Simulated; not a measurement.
# TiS2 (P-3m1): zone-centre modes under pressure, part 3 of 3

Wanted: Grüneisen parameters and pressure coefficients of the modes of TiS2 (P-3m1).

DFT PBEsol+D3(BJ), scalar-relativistic, plane waves, PAW; PAW set soft_1.

So far, highest optical mode at the zone centre (no LO-TO term) (cm⁻¹): step 5 (zone-centre response at rest) 403; step 7 (volume ratio 1.06) 383.

The database entry behind the starting cell is an old determination (1949), so it need not match the best structure at ambient conditions.

### 9. Zone-centre modes of the member: 0.9 times the volume at rest

The zone-centre modes follow for 0.9 times the volume at rest.

input.yaml reads:

```yaml
crystal:
  lattice:
    - [3.1957844496, 0.0, 0.0]
    - [-1.5978922248, 2.7676305184, 0.0]
    - [0.0, 0.0, 5.1203331083]
  atoms:
    - { symbol: S, position: [0.3333333333, 0.6666666667, 0.2838860533] }
    - { symbol: S, position: [0.6666666667, 0.3333333333, 0.7161139467] }
    - { symbol: Ti, position: [0.0, 0.0, 0.0] }
kpoints:
  mp_grid: { grid: [15, 15, 8] }
hamiltonian:
  xc: pbesol
  dispersion: d3bj
  pseudopotentials: { kind: paw, paw: { folder: soft_1 }, xc_functional: pbe }
scf:
  occupations: { method: methfessel_paxton, width: 0.2 }
output:
  eigenvalues: true
phonons:
  method: dfpt
```

Launch:

```
$ dft run input.yaml --threads 4 --pin off --max-ram 10240MiB --backend cpu --events-out ev --progress --plain --runs-dir out
```

Numbers of over 12 decimals in the logs are rounded to 6 here.

The log of the run:

```text
[...]
Crystal: 3 atoms, lattice volume = 45.288 Å³
Basis set: ecut = 420 eV, 905 PW (Γ), exchange–correlation on 48×48×72 points (8 copies of the dense FFT grid, shifted against one another)
Bands: 16, of which v1, the nominal top of the filled ones, is band 12 counted from 1 (11 counted from 0)
Symmetry: 12 space group operations
k-points: 488 of 1800 (irreducible under 2 space group operations, time reversal used)
[...]
k-point 2: bands = [... 8 lower, 8.6620, 10.1485, 11.5119, 11.5119, 12.0553, 12.0553, 13.0861, 15.2886]
  k-point 487: bands = [... 8 lower, 7.2526, 7.9296, 8.4824, 9.3582, 12.5402, 13.3574, 13.8529, 14.8643]
[...]
ASR residual: 1.627e-5 → 0.000e0 eV/Å²; symmetrization residual: 5.186e-6 eV/Å²
[...]
ASR residual per site (eV/Å²): 1.29e-5 1.29e-5 1.63e-5
  Γ frequencies (cm⁻¹): 0.00 0.00 0.00 248.53 248.53 263.03 263.03 389.16 450.13
[...]
[key lines of the parts left out:]
SCF converged after 11 iterations
Free energy (F): -4248.731056 eV
Fermi energy:    11.280689 eV
```

Run time: 39 s. Hardware: 4 threads of Arm Neoverse V1, shared host; peak memory 1.3 GiB.

Numbers from this step:

| Property | Result |
| --- | --- |
| sum-rule residual before enforcement | 1.63e-5 eV/Å² |
| highest optical mode at the zone centre (no LO-TO term) | 450.1 cm⁻¹ |
| lowest optical zone-centre mode | 248.5 cm⁻¹ |

Patterns of degenerate modes are one choice out of their space. Modes at Γ, with each element's share of the kinetic energy:

```
mode  frequency (cm⁻¹)  symmetry  S %  Ti %
   1               0.0  acoustic   57    43
   2               0.0  acoustic   57    43
   3               0.0  acoustic   57    43
   4             248.5        Eu   43    57
   5             248.5        Eu   43    57
   6             263.0        Eg  100     0
   7             263.0        Eg  100     0
   8             389.2       A1g  100     0
   9             450.1       A2u   43    57
```

Displacements in mode 4 (248.5 cm⁻¹), the largest set to 1:
```
S1   0.00 -0.75  0.00
S2   0.00 -0.75  0.00
Ti3  0.00  1.00  0.00
```

Displacements in mode 6 (263.0 cm⁻¹), the largest set to 1:
```
S1   0.00  1.00  0.00
S2   0.00 -1.00  0.00
Ti3  0.00  0.00  0.00
```

The lowest optical mode is real, 249 cm⁻¹, and the highest lies at 450.1 cm⁻¹.

Between step 5 and this run (volume ratio 0.9) the value for the highest optical mode at the zone centre (no LO-TO term) moves from 403 cm⁻¹ to 450 cm⁻¹ (+12 %).

### 10. The series together

The members are set side by side, also those not shown above.

Each row is one cell with its response, relaxed at fixed volume as far as symmetry leaves anything free; energies are extrapolated to zero smearing, and E0 is that at rest; shape and atoms are relaxed in each cell where symmetry leaves them free; all runs use 15×15×8 k points and Methfessel-Paxton smearing of 0.2 eV. State of the crystal along the series:

```
volume ratio  V (Å³/atom)  pressure (GPa)  E - E0 (meV/atom)  first cell vector (Å)  third cell vector (Å)
         0.9         15.1           8.237              38.51                  3.196                   5.12
        0.92        15.43           6.134              23.47                  3.219                  5.159
        0.94        15.77           4.275              12.58                  3.241                    5.2
        0.96         16.1           2.643              5.338                  3.261                  5.244
        0.98        16.44            1.22              1.286                   3.28                  5.292
        0.99        16.61           0.581             0.3225                  3.289                  5.317
           1        16.77        -5.80e-4                  0                  3.298                  5.343
        1.02        17.11          -1.038              1.079                  3.314                  5.398
        1.04        17.44            -1.9              4.155                  3.328                  5.457
        1.06        17.78           -2.59              8.878                   3.34                  5.521
```

Each mode is tracked from rest by its pattern, and modes that stay within 0.3 cm⁻¹ of each other stand once; shape and atoms are relaxed in each cell where symmetry leaves them free; all runs use 15×15×8 k points and Methfessel-Paxton smearing of 0.2 eV. Optical modes along the series:

```
V (Å³/atom)  mode 4 Eu (cm⁻¹)  mode 6 Eg (cm⁻¹)  mode 8 A1g (cm⁻¹)  mode 9 A2u (cm⁻¹)
       15.1             248.5               263              389.2              450.1
      15.43             238.8             260.2              381.1              439.6
      15.77             229.8             257.5              373.3              429.5
       16.1             221.2             254.8                366                420
      16.44               213             252.3              359.2              411.2
      16.61             209.1             251.1                356                407
      16.77             205.3             249.9                353                403
      17.11             197.9             247.7              347.5              395.6
      17.44               191             245.7              342.5                389
      17.78             184.4             243.9                338              382.9
```

From cubic fits (parabolas where under five rows exist) of ln ω and P against ln V through the rows within about 4 % of rest: γ = −d ln ω / d ln V and dω/dP = γ ω / B. Slopes at rest:

```
      mode  fitted frequency at rest (cm⁻¹)  Grüneisen parameter γ  dω/dP (cm⁻¹/GPa)
 mode 4 Eu                            205.3                   1.84               6.7
 mode 6 Eg                            249.9                   0.46              2.03
mode 8 A1g                              353                   0.83              5.21
mode 9 A2u                              403                   0.97              6.91
```

### 11. Summary of results

| Item | Value |
| --- | --- |
| members | 10 |
| highest optical mode at the zone centre (no LO-TO term), at rest | 403 cm⁻¹ |
| bulk modulus at rest | 56.3 GPa |
| mode 4 Eu, γ | 1.84 |
| mode 6 Eg, γ | 0.46 |
| mode 8 A1g, γ | 0.83 |
| mode 9 A2u, γ | 0.97 |

What this shows: The series spans -2.6 to 8.2 GPa, and the slope at rest gives a bulk modulus of 56 GPa. Among the modes in the table of slopes γ runs from 0.46 (mode 6 Eg) to 1.84 (mode 4 Eu). One k mesh and one cutoff serve the ground states and modes of all volumes. These are harmonic frequencies at zero temperature: anharmonic shifts, linewidths and thermal expansion are left out. With no gap, or one that is small against the smearing, the frequencies hang on the k mesh and the smearing, most of all near Kohn anomalies. A semilocal functional can close a gap that the real compound would have, so the metallic treatment may be an artefact of the level. In the phonons the program holds the C6 weights of the dispersion term fixed, leaving out their change with coordination. The PAW files were made for PBE; the program adapts parts of them to the functional of the run, but their partial waves stay those of PBE, an approximation that was not tested in this session. Only the zone centre was solved, so an instability at another wavevector cannot show here.

[Logs are printed without paths, hosts, clocks, repeated set-up lines and the standing remarks that a program may print on its own settings, such as how far it seeks lower states.]

[Hosts, paths, dates, database ids (printed as entryN), source tags and the programs' standing remarks are cut or masked in the printed files.]
